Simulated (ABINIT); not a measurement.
## BN (Qingsongite): G0W0 in ABINIT against the exchange cutoff

Aim: move the exchange cutoff of a G0W0 run on BN (Qingsongite) over a wide range.

Program: ABINIT 10.8.3. Level of theory: PBE and many-body steps on it, plane waves. Results are calculated unless marked as measured.

## Step 1: The starting structure

Symmetry: F-43m, No. 216, cubic system. The conventional cell has a = 3.615 Å, b = 3.615 Å, c = 3.615 Å, α = 90.00°, β = 90.00°, γ = 90.00°. B has 4 N at 1.57 Å nearest. N has 4 B at 1.57 Å nearest. Farther neighbours and most contacts between anions are not listed.

The cell and positions come from the Crystallography Open Database and are kept as given unless a step says otherwise.

## Step 2: Screening, 8×8×8 mesh, 58 bands, screening to 261.2 eV

This step: ABINIT 10.8.3; RPA screening on PBE, plane waves, norm-conserving pseudopotentials.

The RPA dielectric matrix is built and inverted for each q.

Contents of run.abi:

```
acell 3*1.0 Angstrom
rprim 
  -0.000000000000 1.807500000000 1.807500000000
  1.807500000000 0.000000000000 1.807500000000
  1.807500000000 1.807500000000 -0.000000000000
ntypat 2
znucl 5 7
natom 2
typat 1 2
xred 
  0.000000000000 0.000000000000 0.000000000000
  0.250000000000 0.250000000000 0.250000000000
pp_dirpath "pseudos"
pseudos "B.upf, N.upf"
ecut 36
ngkpt 8 8 8
nshiftk 1
shiftk 0 0 0
kptopt 1
chksymbreak 0
istwfk *1
occopt 1
irdwfk 1
optdriver 3
nband 58
ecuteps 9.6
inclvkb 2
awtr 1
symchi 1
indata_prefix "in"
outdata_prefix "out"
tmpdata_prefix "tmp"
```

On the command line:

```bash
$ OMP_NUM_THREADS=1 mpirun -n 8 abinit run.abi > log
```

The log of the run:

```text
.Version 10.8.3 of ABINIT. v10.8.2 released Aug 2026.

 Symmetries : space group F-4 3 m (#216); Bravais cF (face-center cubic)
[... echo of the input left out ...]
== DATASET  1 ==================================================================
-   mpi_nproc: 8, omp_nthreads: 1 (-1 if OMP is not activated)

--- !DatasetInfo
iteration_state: {dtset: 1, }
dimensions: {natom: 2, nkpt: 29, mband: 58, nsppol: 1, nspinor: 1, nspden: 1, mpw: 869, }
cutoff_energies: {ecut:  36.0, pawecutdg:  -1.0, }
electrons: {nelect:   8.00000000E+00, charge:   0.00000000E+00, occopt:   1.00000000E+00, tsmear:   1.00000000E-02, }

 SCREENING: Calculation of the susceptibility and dielectric matrices

 Based on a program developped by R.W. Godby, V. Olevano, G. Onida, and L. Reining.
 Incorporated in ABINIT by V. Olevano, G.-M. Rignanese, and M. Torrent.
.Using double precision arithmetic ; gwpc =  8

[... cell and pseudopotentials left out ...]
--------------------------------------------------------------------------------

 ==== K-mesh for the wavefunctions ====
 Number of points in the irreducible wedge :    29
[... list of points left out ...]
 Together with 24 symmetry operations and time-reversal symmetry
 yields   512 points in the full Brillouin Zone.

 ==== Q-mesh for the screening function ====
 Number of points in the irreducible wedge :    29
[... list of points left out ...]
 Together with 24 symmetry operations and time-reversal symmetry
 yields   512 points in the full Brillouin Zone.

 setmesh: FFT mesh size selected  =    20x   20x   20
          total number of points  =         8000

 vcoul_init : cutoff-mode = AUXILIARY_FUNCTION
 q-points for optical limit:   1
     1)      0.000010    0.000020    0.000030

- screening: taking advantage of time-reversal symmetry
- Maximum band index for partially occupied states nbvw = 4
- Remaining bands to be divided among processors   nbcw = 54
- Number of bands treated by each node ~6

 Number of electrons calculated from density =    8.0000; Expected =    8.0000
 average of density, n =  0.100376
 r_s =    1.3348
 omega_plasma =   30.5612 [eV]

 calculating chi0 at frequencies [eV] :
  1    0.000000E+00    0.000000E+00
  2    0.000000E+00    3.056116E+01

--------------------------------------------------------------------------------
  q-point number  1        q = ( 0.000000, 0.000000, 0.000000) [r.l.u.]
--------------------------------------------------------------------------------
[... chi0 elements left out ...]
 For q-point:  0.000010 0.000020 0.000030
  dielectric constant =   4.3085
  dielectric constant without local fields =   4.6604

  Average fulfillment of the sum rule on Im[epsilon] for q-point    1 :     84.08  [%]
[... wings left out ...]
  q-point number  2        q = ( 0.125000, 0.000000, 0.000000) [r.l.u.]
--------------------------------------------------------------------------------
[... chi0 elements left out ...]
  Average fulfillment of the sum rule on Im[epsilon] for q-point    2 :     96.53  [%]

 [... 27 further q-points ...]
```

It took 26 s on 8 MPI ranks of AMD EPYC 7R43, shared host; peak memory 1 GiB.

This step gave:

```
ε∞ with local fields, on this mesh, along the program's q direction : 4.309
the same without local fields                                       : 4.660
plasma frequency                                                    : 30.56 eV
plane waves in the screening matrix                                 : 113
```

Local fields lower ε∞ by 8 %.

## Step 3: 3.6 Ha

This step: G0W0 on PBE, plane waves, norm-conserving pseudopotentials.

Changes to run.abi since step 2:

```diff
@@ -23,8 +23,17 @@
 irdwfk 1
-optdriver 3
+optdriver 4
 nband 58
+gwcalctyp 0
+ecutsigx 3.6
+symsigma 1
+nkptgw 2
+kptgw 
+  0.0000000000 0.0000000000 0.0000000000
+  0.5000000000 0.5000000000 0.0000000000
+bdgw 
+  2 7
+  3 6
 ecuteps 9.6
-inclvkb 2
-awtr 1
-symchi 1
+irdscr 1
+ppmodel 1
 indata_prefix "in"
```

The log of the run:

```text
.Version 10.8.3 of ABINIT. v10.8.2 released Aug 2026.

 Symmetries : space group F-4 3 m (#216); Bravais cF (face-center cubic)
[... echo of the input left out ...]
== DATASET  1 ==================================================================
-   mpi_nproc: 8, omp_nthreads: 1 (-1 if OMP is not activated)

--- !DatasetInfo
iteration_state: {dtset: 1, }
dimensions: {natom: 2, nkpt: 29, mband: 58, nsppol: 1, nspinor: 1, nspden: 1, mpw: 869, }
cutoff_energies: {ecut:  36.0, pawecutdg:  -1.0, }
electrons: {nelect:   8.00000000E+00, charge:   0.00000000E+00, occopt:   1.00000000E+00, tsmear:   1.00000000E-02, }

 SIGMA: Calculation of the GW corrections

 Based on a program developped by R.W. Godby, V. Olevano, G. Onida, and L. Reining.
 Incorporated in ABINIT by V. Olevano, G.-M. Rignanese, and M. Torrent.
.Using double precision arithmetic ; gwpc =  8

[... cell and pseudopotentials left out ...]
--------------------------------------------------------------------------------

 ==== K-mesh for the wavefunctions ====
 Number of points in the irreducible wedge :    29
[... list of points left out ...]
 Together with 24 symmetry operations and time-reversal symmetry
 yields   512 points in the full Brillouin Zone.

 ==== Q-mesh for screening function ====
 Number of points in the irreducible wedge :    29
[... list of points left out ...]
 Together with 24 symmetry operations and time-reversal symmetry
 yields   512 points in the full Brillouin Zone.

 vcoul_init : cutoff-mode = AUXILIARY_FUNCTION
 q-points for optical limit:   1
     1)      0.000010    0.000020    0.000030
 setmesh: FFT mesh size selected  =    18x   18x   18
          total number of points  =         5832

 Number of electrons calculated from density =    8.0000; Expected =    8.0000
 average of density, n =  0.100376
 r_s =    1.3348
 omega_plasma =   30.5612 [eV]

 === KS Band Gaps ===
  >>>> For spin  1
   Minimum direct gap =   8.8782 [eV], located at k-point      :   0.0000  0.0000  0.0000
   Fundamental gap    =   4.5349 [eV], Top of valence bands at :   0.0000  0.0000  0.0000
                                       Bottom of conduction at :   0.5000  0.5000  0.0000
 SIGMA fundamental parameters:
 PLASMON POLE MODEL  1
 number of plane-waves for SigmaX                   27
 number of plane-waves for SigmaC and W             27
 number of plane-waves for wavefunctions           869
 number of bands                                    58
 number of independent spin polarizations            1
 number of spinorial components                      1
 number of k-points in IBZ                          29
 number of q-points in IBZ                          29
 number of symmetry operations                      24
 number of k-points in BZ                          512
 number of q-points in BZ                          512
 number of frequencies for dSigma/dE                 9
 frequency step for dSigma/dE [eV]                0.25
 number of omega for Sigma on real axis              0
 max omega for Sigma on real axis  [eV]           0.00
 zcut for avoiding poles [eV]                     0.10

 EPSILON^-1 parameters (SCR file):
 dimension of the eps^-1 matrix on file            113
 dimension of the eps^-1 matrix used                27
 number of plane-waves for wavefunctions           869
 number of bands                                    58
 number of q-points in IBZ                          29
 number of frequencies                               2
 number of real frequencies                          1
 number of imag frequencies                          1

 matrix elements of self-energy operator (all in [eV])

 Perturbative Calculation

--- !SelfEnergy_ee
iteration_state: {dtset: 1, }
kpoint     : [   0.000,    0.000,    0.000, ]
spin       : 1
KS_gap     :    8.878
QP_gap     :    9.828
Delta_QP_KS:    0.950
data: !SigmaeeData |
     Band     E0 <VxcDFT>   SigX SigC(E0)      Z dSigC/dE  Sig(E)    E-E0       E
        2   8.220 -18.520 -20.312   2.917   0.836  -0.196 -17.580   0.940   9.160
        3   8.220 -18.520 -20.312   2.917   0.836  -0.196 -17.580   0.940   9.160
        4   8.220 -18.520 -20.312   2.917   0.836  -0.196 -17.580   0.940   9.160
        5  17.099 -13.778  -6.515  -5.030   0.846  -0.182 -11.889   1.890  18.988
        6  17.099 -13.778  -6.515  -5.030   0.846  -0.182 -11.889   1.890  18.988
        7  17.099 -13.778  -6.515  -5.030   0.846  -0.182 -11.889   1.890  18.988

--- !SelfEnergy_ee
iteration_state: {dtset: 1, }
kpoint     : [   0.500,    0.500,    0.000, ]
spin       : 1
KS_gap     :    9.442
QP_gap     :   10.860
Delta_QP_KS:    1.418
data: !SigmaeeData |
     Band     E0 <VxcDFT>   SigX SigC(E0)      Z dSigC/dE  Sig(E)    E-E0       E
        3   3.313 -16.496 -20.612   3.806   0.826  -0.210 -16.752  -0.256   3.057
        4   3.313 -16.496 -20.612   3.806   0.826  -0.210 -16.752  -0.256   3.057
        5  12.755 -12.570  -6.830  -4.385   0.858  -0.166 -11.408   1.162  13.917
        6  17.562 -12.696  -6.392  -4.910   0.854  -0.171 -11.506   1.190  18.752

== END DATASET(S) ==============================================================
================================================================================

 -outvars: echo values of variables after computation  --------
           etotal      0.0000000000E+00
            nband          58
             nkpt          29
          spgroup         216
 [... the other variables as echoed above ...]

 Calculation completed.
```

It took 4.9 s on 8 MPI ranks; peak memory 0.41 GiB; 36 s of CPU time.

This step gave:

```yaml
g0w0_gap_on_the_points_computed: 4.757 eV
starting_gap_on_the_mesh: 4.535 eV
k_of_the_valence_top: 0, 0, 0
k_of_the_conduction_bottom: 0.5, 0.5, 0
z_at_the_valence_top: 0.836
z_at_the_conduction_bottom: 0.858
least_direct_g0w0_gap_on_the_computed_points: 9.828 eV
```

## Step 4: 7.2 Ha

Changes to run.abi since step 3:

```diff
@@ -26,3 +26,3 @@
 gwcalctyp 0
-ecutsigx 3.6
+ecutsigx 7.2
 symsigma 1
```

The log of the run:

```text
.Version 10.8.3 of ABINIT. v10.8.2 released Aug 2026.

 Symmetries : space group F-4 3 m (#216); Bravais cF (face-center cubic)
[... echo of the input left out ...]
== DATASET  1 ==================================================================
-   mpi_nproc: 8, omp_nthreads: 1 (-1 if OMP is not activated)

--- !DatasetInfo
iteration_state: {dtset: 1, }
dimensions: {natom: 2, nkpt: 29, mband: 58, nsppol: 1, nspinor: 1, nspden: 1, mpw: 869, }
cutoff_energies: {ecut:  36.0, pawecutdg:  -1.0, }
electrons: {nelect:   8.00000000E+00, charge:   0.00000000E+00, occopt:   1.00000000E+00, tsmear:   1.00000000E-02, }

 SIGMA: Calculation of the GW corrections

 Based on a program developped by R.W. Godby, V. Olevano, G. Onida, and L. Reining.
 Incorporated in ABINIT by V. Olevano, G.-M. Rignanese, and M. Torrent.
.Using double precision arithmetic ; gwpc =  8

[... cell and pseudopotentials left out ...]
--------------------------------------------------------------------------------

 ==== K-mesh for the wavefunctions ====
 Number of points in the irreducible wedge :    29
[... list of points left out ...]
 Together with 24 symmetry operations and time-reversal symmetry
 yields   512 points in the full Brillouin Zone.

 ==== Q-mesh for screening function ====
 Number of points in the irreducible wedge :    29
[... list of points left out ...]
 Together with 24 symmetry operations and time-reversal symmetry
 yields   512 points in the full Brillouin Zone.

 vcoul_init : cutoff-mode = AUXILIARY_FUNCTION
 q-points for optical limit:   1
     1)      0.000010    0.000020    0.000030
 setmesh: FFT mesh size selected  =    20x   20x   20
          total number of points  =         8000

 Number of electrons calculated from density =    8.0000; Expected =    8.0000
[...]
number of omega for Sigma on real axis              0
 max omega for Sigma on real axis  [eV]           0.00
 zcut for avoiding poles [eV]                     0.10

 EPSILON^-1 parameters (SCR file):
 dimension of the eps^-1 matrix on file            113
 dimension of the eps^-1 matrix used                65
 number of plane-waves for wavefunctions           869
 number of bands                                    58
 number of q-points in IBZ                          29
 number of frequencies                               2
 number of real frequencies                          1
 number of imag frequencies                          1

 matrix elements of self-energy operator (all in [eV])

 Perturbative Calculation

--- !SelfEnergy_ee
iteration_state: {dtset: 1, }
kpoint     : [   0.000,    0.000,    0.000, ]
spin       : 1
KS_gap     :    8.878
QP_gap     :   10.553
Delta_QP_KS:    1.675
data: !SigmaeeData |
     Band     E0 <VxcDFT>   SigX SigC(E0)      Z dSigC/dE  Sig(E)    E-E0       E
        2   8.220 -18.520 -21.558   2.633   0.829  -0.206 -18.856  -0.336   7.884
        3   8.220 -18.520 -21.558   2.633   0.829  -0.206 -18.856  -0.336   7.884
        4   8.220 -18.520 -21.558   2.633   0.829  -0.206 -18.856  -0.336   7.884
[...]
--- !SelfEnergy_ee
iteration_state: {dtset: 1, }
kpoint     : [   0.500,    0.500,    0.000, ]
spin       : 1
KS_gap     :    9.442
QP_gap     :   11.189
Delta_QP_KS:    1.747
data: !SigmaeeData |
     Band     E0 <VxcDFT>   SigX SigC(E0)      Z dSigC/dE  Sig(E)    E-E0       E
[...]
5  12.755 -12.570  -7.310  -4.415   0.855  -0.170 -11.847   0.723  13.478
        6  17.562 -12.696  -6.717  -5.008   0.851  -0.175 -11.870   0.826  18.388

== END DATASET(S) ==============================================================
================================================================================

 -outvars: echo values of variables after computation  --------
           etotal      0.0000000000E+00
            nband          58
             nkpt          29
          spgroup         216
 [... the other variables as echoed above ...]

 Calculation completed.
```

Elapsed: 4.4 s, on 8 MPI ranks; peak memory 0.64 GiB; 32 s of CPU time.

Numbers from this step:

```yaml
g0w0_gap_on_the_points_computed: 5.594 eV
starting_gap_on_the_mesh: 4.535 eV
k_of_the_valence_top: 0, 0, 0
k_of_the_conduction_bottom: 0.5, 0.5, 0
z_at_the_valence_top: 0.829
z_at_the_conduction_bottom: 0.855
least_direct_g0w0_gap_on_the_computed_points: 10.55 eV
```

(Continued in part 2 of 2.)

[Paths, hosts, dates, memory and timing lines, banners, echoed tables and standing remarks are left out of the program output.]

[Logs are printed without paths, hosts, clocks, repeated set-up lines and the standing remarks that a program may print on its own settings, such as how far it seeks lower states.]

[Runs of the session that timed out or met a known fault of the program may be left out.]

[Hosts, paths, dates, database ids (printed as entryN), source tags and the programs' standing remarks are cut or masked in the printed files.]

[G0W0 gaps are taken among the corrected bands and points alone; a level outside them can change the order at an edge.]

[Where the unnamed code stands beside ABINIT at settings called matched, ABINIT's density can come from a denser mesh and the files from another edition; pairs whose starting gaps differed by over 0.03 eV were left out, so agreement reads better than it is.]
